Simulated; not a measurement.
# SbSI (Pna2_1): spin-orbit coupling beyond the local functionals

Aim: the spin-orbit change of the gap of SbSI (Pna2_1).

Calculated with an electronic-structure code; density functionals with and without spin-orbit coupling, plane waves, PAW.

**Experimental background.**

- Gap 2 eV: indirect gap from absorption edge; optical absorption (earlier work); 80 K; bulk crystal (crystal from earlier literature) (quoted in “Charge carrier coupling to the soft phonon mode in a ferroelectric semiconductor”, 2022, arxiv:2205.10960).

Report form: the programs' logs are mostly left out.

### Step 1. The structure

It takes space group Pna2_1 (No. 33, orthorhombic). Conventional cell: a = 9.151 Å, b = 10.703 Å, c = 4.143 Å, α = 90.00°, β = 90.00°, γ = 90.00°. Sb has 3 S at 2.49 to 2.78 Å and 2 I at 3.07 to 3.18 Å nearest. S has 3 Sb at 2.49 to 2.78 Å nearest. Nearest to I lie 2 Sb at 3.07 to 3.18 Å. Farther neighbours and most contacts between anions are not listed.

The cell and positions are those that the Materials Project relaxed with its own functionals (PBE, PBE+U or r2SCAN), kept fixed. Spin-orbit coupling is left out unless a step names it. The default PAW set here is soft_2. Its files were made with PBE.

### Step 2. HSE06, 2×2×4 mesh

This step: DFT, HSE06, plane waves, PAW.

Input file input.yaml:

```yaml
crystal:
  lattice:
    - [9.150549, 0.0, 0.0]
    - [0.0, 10.702902, 0.0]
    - [0.0, 0.0, 4.14322]
  atoms:
    - { symbol: Sb, position: [0.604376, 0.377816, 0.281016] }
    - { symbol: Sb, position: [0.395624, 0.622184, 0.781016] }
    - { symbol: Sb, position: [0.895624, 0.877816, 0.781016] }
    - { symbol: Sb, position: [0.104376, 0.122184, 0.281016] }
    - { symbol: S, position: [0.350023, 0.459803, 0.267326] }
    - { symbol: S, position: [0.649977, 0.540197, 0.767326] }
    - { symbol: S, position: [0.149977, 0.959803, 0.767326] }
    - { symbol: S, position: [0.850023, 0.040197, 0.267326] }
    - { symbol: I, position: [0.009848, 0.68223, 0.260958] }
    - { symbol: I, position: [0.990152, 0.31777, 0.760958] }
    - { symbol: I, position: [0.490152, 0.18223, 0.760958] }
    - { symbol: I, position: [0.509848, 0.81777, 0.260958] }
kpoints:
  mp_grid: { grid: [2, 2, 4] }
  band_path:
    path:
      - [0.0, 0.0, 0.0]
      - [0.5, 0.0, 0.0]
      - [0.5, 0.5, 0.0]
      - [0.0, 0.5, 0.0]
      - [0.0, 0.0, 0.5]
      - [0.5, 0.0, 0.5]
      - [0.5, 0.5, 0.5]
      - [0.0, 0.5, 0.5]
      - [0.5, 0.0, 0.15]
    npoints: 1
hamiltonian:
  xc: hse06
scf:
  occupations: { method: fixed }
  n_extra_bands: 8
output:
  eigenvalues: true
```

Command:

```console
$ dft run input.yaml --threads 24 --pin off --max-ram 82944MiB --backend cuda --events-out ev --progress --plain --runs-dir out --devices 1 --max-vram 78GiB
```

Elapsed: 15 s, on 1 × NVIDIA GB200 (shared by 2 runs) with 24 threads of Arm Neoverse V2, shared host; peak memory 2.3 GiB; 1.9 min of CPU time.

This step gave:

- gap: 2.356 eV
- valence top at: k = (0.500, 0.000, 0.150)
- conduction bottom at: S
- least direct gap: 2.532 eV
- exact-exchange fraction: 0.25

The gap is indirect, with the least direct gap 0.18 eV higher.

### Step 3. HSE06+SOC, 2×2×4 mesh

Spin-orbit coupling can split or shift the edges; a non-collinear run measures by how much.

This step: DFT, HSE06 with spin-orbit coupling, plane waves, PAW.

input.yaml, as its differences from that of step 2:

```diff
@@ -36,3 +36,6 @@
   occupations: { method: fixed }
-  n_extra_bands: 8
+  n_extra_bands: 16
+magnetization:
+  noncollinear: true
+  spin_orbit: true
 output:
```

It took 58 s on 1 × NVIDIA GB200 (shared by 2 runs) with 24 threads; peak memory 5.9 GiB; 10 min of CPU time.

This step gave:

- gap: 2.123 eV
- valence top at: k = (0.500, 0.000, 0.150)
- conduction bottom at: S
- least direct gap: 2.301 eV
- exact-exchange fraction: 0.25

The gap stands −0.23 eV against HSE06.

### Step 4. Together

Times are wall times on 1 × NVIDIA GB200 (shared by 2 runs) with 24 threads of Arm Neoverse V2, shared host, good to a factor of about two.

```csv
level,gap (eV),with coupling (eV),change (eV),time,with coupling
HSE06,2.36,2.12,−0.23,15 s,58 s
```

### Step 5. Summary of results

| Quantity | Value |
| --- | --- |
| HSE06 | 2.36 eV |
| HSE06+SOC | 2.12 eV |

**Reading.** Spin-orbit coupling changes the gap by −0.23 eV and the least direct gap by −0.23 eV. Against experiment, by HSE06+SOC: the gap of 2.12 eV lies +0.12 eV from the measured 2 eV (indirect, 80 K, quoted 2022). The lattice is static and excitons are left out.

[Paths, hosts, dates, memory and timing lines, banners, echoed tables and standing remarks are left out of the program output.]

[Logs are printed without paths, hosts, clocks, repeated set-up lines and the standing remarks that a program may print on its own settings, such as how far it seeks lower states.]

[Runs of the session that timed out or met a known fault of the program may be left out.]

[Cells called generated may have been cut or substituted from an entry of the Crystallography Open Database or the Materials Project.]

[Hosts, paths, dates, database ids (printed as entryN), source tags and the programs' standing remarks are cut or masked in the printed files.]
